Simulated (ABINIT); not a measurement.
# Rhodium (Fm-3m): phonons and their coupling to the electrons, part 2 of 2

Aim: phonons of metallic Rhodium (Fm-3m) and how strongly they couple to the electrons.

ABINIT 10.8.3; DFT PBE, scalar-relativistic, plane waves, PseudoDojo norm-conserving pseudopotentials.

So far, electron-phonon coupling constant: step 10 (electron-phonon sums) 0.544. Also logarithmic mean frequency weighted by the coupling (K): step 10 232. The relaxed cell has a = 3.833 Å (conventional setting).

The database entry behind the starting cell differs from later determinations by our own check (an axis about 0.2 % short against later determinations), so it need not match the best structure at ambient conditions.

**11. Coupling on the Fermi surface**

The same sum with Gaussians of 0.14 eV shows how far λ hangs on the way of summing.

Contents of eph.abi:

```
# electron-phonon driver
optdriver 7
eph_task 1
getwfk_filepath "nscfo_WFK"
getddb_filepath "all_DDB"
getdvdb_filepath "all_DVDB"
ddb_ngqpt 4 4 4
eph_intmeth 1
eph_fsmear 0.005
eph_fsewin 0.15
symdynmat 0
dipdip 0
dipquad 0
quadquad 0
ph_ngqpt 12 12 12
ph_nqshift 1
ph_qshift 0.0 0.0 0.0
ph_intmeth 1
ph_smear 3.0 meV
ph_ndivsm 8
ph_nqpath 3
ph_qpath 
    0.0 0.0 0.0
    0.5 0.0 0.5
    0.625 0.25 0.625
prtphdos 0

# basis, mesh and filling
ecut 40.0
ngkpt 36 36 36
nshiftk 1
shiftk 0.0 0.0 0.0
istwfk *1
occopt 7
tsmear 0.01
nband 15
nstep 100
diemac 1000000.0
prtebands 0
prtgsr 0

# cell and atoms
acell 5.12226066 5.12226066 5.12226066
rprim 
    0.0 0.7071067812 0.7071067812
    0.7071067812 0.0 0.7071067812
    0.7071067812 0.7071067812 0.0
ntypat 1
znucl 45
natom 1
typat 1
xred 
    0.0 0.0 0.0
pp_dirpath "./pseudo"
pseudos "Rh.upf"
```

Started as:

```sh
> OMP_NUM_THREADS=1 mpirun -n 4 abinit eph.abi > eph.log
```

Elapsed: 19 min, on 4 MPI ranks of Arm Neoverse V1, shared host.

This step gave:

```
electron-phonon coupling constant                   : 0.4628
logarithmic mean frequency weighted by the coupling : 230.8 K
```

Couplings of single modes at the solved wavevectors; frequencies and widths converted from Hartree. Mode couplings:

| q (fractions) | mode | frequency (cm⁻¹) | lambda | linewidth (GHz) |
| --- | --- | --- | --- | --- |
| 0.25 0 0 | 1 | 95.4 | 0.1942 | 27.57 |
| 0.25 0 0 | 2 | 95.4 | 0.1942 | 27.57 |
| 0.25 0 0 | 3 | 190.3 | 0.0891 | 50.4 |
| 0.5 0 0 | 1 | 133.6 | 0.1389 | 38.68 |
| 0.5 0 0 | 2 | 133.6 | 0.1389 | 38.68 |
| 0.5 0 0 | 3 | 232.9 | 0.0731 | 61.9 |
| 0.25 0.25 0 | 1 | 130 | 0.1309 | 34.51 |
| 0.25 0.25 0 | 2 | 130 | 0.1309 | 34.51 |
| 0.25 0.25 0 | 3 | 199.5 | 0.0453 | 28.14 |
| 0.5 0.25 0 | 1 | 156.9 | 0.1435 | 55.1 |
| 0.5 0.25 0 | 2 | 170.9 | 0.2397 | 109.2 |
| 0.5 0.25 0 | 3 | 217.3 | 0.1112 | 81.92 |
| -0.25 0.25 0 | 1 | 134.7 | 0.1831 | 51.87 |
| -0.25 0.25 0 | 2 | 162.7 | 0.2272 | 93.85 |
| -0.25 0.25 0 | 3 | 215.4 | 0.1009 | 73.06 |
| 0.5 0.5 0 | 1 | 178.1 | 0.1766 | 87.46 |
| 0.5 0.5 0 | 2 | 178.1 | 0.1766 | 87.46 |
| 0.5 0.5 0 | 3 | 224 | 0.1719 | 134.7 |
| -0.25 0.5 0.25 | 1 | 177.2 | 0.1906 | 93.38 |
| -0.25 0.5 0.25 | 2 | 194.5 | 0.153 | 90.37 |
| -0.25 0.5 0.25 | 3 | 194.5 | 0.153 | 90.37 |

ω_log is not in the output file: it is worked out here from the mode couplings with the weights of the stars. The run also writes an interpolated α²F; it is smeared by 3 meV, which distorts soft spectra, and is not used here.

λ sums to 0.46 on the q mesh, where the acoustic modes at Γ count as zero, against 0.54 by tetrahedra; the strongest single coupling, 0.24, is that of mode 2 at q = (0.5 0.25 0).

**12. Electron-phonon sums**

The same sum with Gaussians of 0.27 eV shows how far λ hangs on the way of summing.

Edit eph.abi of step 11 so:

```diff
@@ -8,3 +8,3 @@
 eph_intmeth 1
-eph_fsmear 0.005
+eph_fsmear 0.01
 eph_fsewin 0.15
```

Run time: 19 min. Hardware: 4 MPI ranks.

Numbers from this step:

```
electron-phonon coupling constant                   : 0.4722
logarithmic mean frequency weighted by the coupling : 231.7 K
```

Couplings of single modes at the solved wavevectors; frequencies and widths converted from Hartree. Mode couplings:

| q (fractions) | mode | frequency (cm⁻¹) | lambda | linewidth (GHz) |
| --- | --- | --- | --- | --- |
| 0.25 0 0 | 1 | 95.4 | 0.1817 | 25.79 |
| 0.25 0 0 | 2 | 95.4 | 0.1816 | 25.79 |
| 0.25 0 0 | 3 | 190.3 | 0.0839 | 47.42 |
| 0.5 0 0 | 1 | 133.6 | 0.1613 | 44.92 |
| 0.5 0 0 | 2 | 133.6 | 0.1613 | 44.92 |
| 0.5 0 0 | 3 | 232.9 | 0.0873 | 73.88 |
| 0.25 0.25 0 | 1 | 130 | 0.1342 | 35.38 |
| 0.25 0.25 0 | 2 | 130 | 0.1342 | 35.38 |
| 0.25 0.25 0 | 3 | 199.5 | 0.0588 | 36.54 |
| 0.5 0.25 0 | 1 | 156.9 | 0.155 | 59.53 |
| 0.5 0.25 0 | 2 | 170.9 | 0.231 | 105.3 |
| 0.5 0.25 0 | 3 | 217.3 | 0.1155 | 85.09 |
| -0.25 0.25 0 | 1 | 134.7 | 0.1953 | 55.33 |
| -0.25 0.25 0 | 2 | 162.7 | 0.2043 | 84.42 |
| -0.25 0.25 0 | 3 | 215.4 | 0.0947 | 68.56 |
| 0.5 0.5 0 | 1 | 178.1 | 0.1907 | 94.46 |
| 0.5 0.5 0 | 2 | 178.1 | 0.1907 | 94.46 |
| 0.5 0.5 0 | 3 | 224 | 0.1485 | 116.3 |
| -0.25 0.5 0.25 | 1 | 177.2 | 0.2267 | 111 |
| -0.25 0.5 0.25 | 2 | 194.5 | 0.1767 | 104.3 |
| -0.25 0.5 0.25 | 3 | 194.5 | 0.1767 | 104.3 |

ω_log is not in the output file: it is worked out here from the mode couplings with the weights of the stars. The run also writes an interpolated α²F; it is smeared by 3 meV, which distorts soft spectra, and is not used here.

λ sums to 0.47 on the q mesh, where the acoustic modes at Γ count as zero, against 0.54 by tetrahedra; the strongest single coupling, 0.23, is that of mode 2 at q = (0.5 0.25 0).

**13. The ways of summing compared**

On a dense enough mesh, tetrahedra and narrow Gaussians give the same coupling.

λ by way of summing:

| Fermi-surface sums | lambda (q mesh) | ω_log (K) | CPU time (s) |
| --- | --- | --- | --- |
| tetrahedra | 0.5443 | 231.5 | 1828 |
| Gaussian 0.005 Ha | 0.4628 | 230.8 | 4668 |
| Gaussian 0.01 Ha | 0.4722 | 231.7 | 4666 |

An estimate of Tc was made after this but is left out: it hangs exponentially on λ, which these sums or this cell don't settle.

On the q mesh λ spans 0.46 to 0.54, the two Gaussian sums agreeing with each other and not with the tetrahedra, so it is not settled.

**14. Results**

* space group after relaxation: Fm-3m
* volume per atom: 14.1 Å³
* q mesh: 4×4×4
* lowest mode on the q mesh (acoustic ones at the zone centre apart): 95.5 cm⁻¹
* zero-point energy per atom: 31.3 meV
* heat capacity at 300 K: 23.6 J/(mol atoms K)
* vibrational entropy at 300 K: 31.8 J/(mol atoms K)
* electron-phonon coupling constant: 0.544
* logarithmic mean frequency weighted by the coupling: 231.5 K
* density of states at the Fermi level: 1.34 states/eV/cell
* imaginary modes on the q mesh: none

**Reading.** These meshes don't fix the electron-phonon coupling of Rhodium (Fm-3m): λ on the q mesh runs from 0.46 to 0.54 with the way of summing. Rhodium (Fm-3m) is dynamically stable on the 4×4×4 mesh; its spectrum reaches 233 cm⁻¹. The base run prints -1.2 GPa, mostly the error of a finite basis; the relaxation, with a smoothed and higher cutoff, had brought the cell to rest. These are harmonic frequencies at zero temperature: anharmonic shifts and linewidths and thermal expansion are left out. In a metal the frequencies hang on the k mesh and the smearing, most of all near Kohn anomalies.

[Host names and launcher messages were left out of these logs when they were recorded.]

[Logs are printed without paths, hosts, clocks, repeated set-up lines and the standing remarks that a program may print on its own settings, such as how far it seeks lower states.]

[Hosts, paths, dates, database ids (printed as entryN), source tags and the programs' standing remarks are cut or masked in the printed files.]
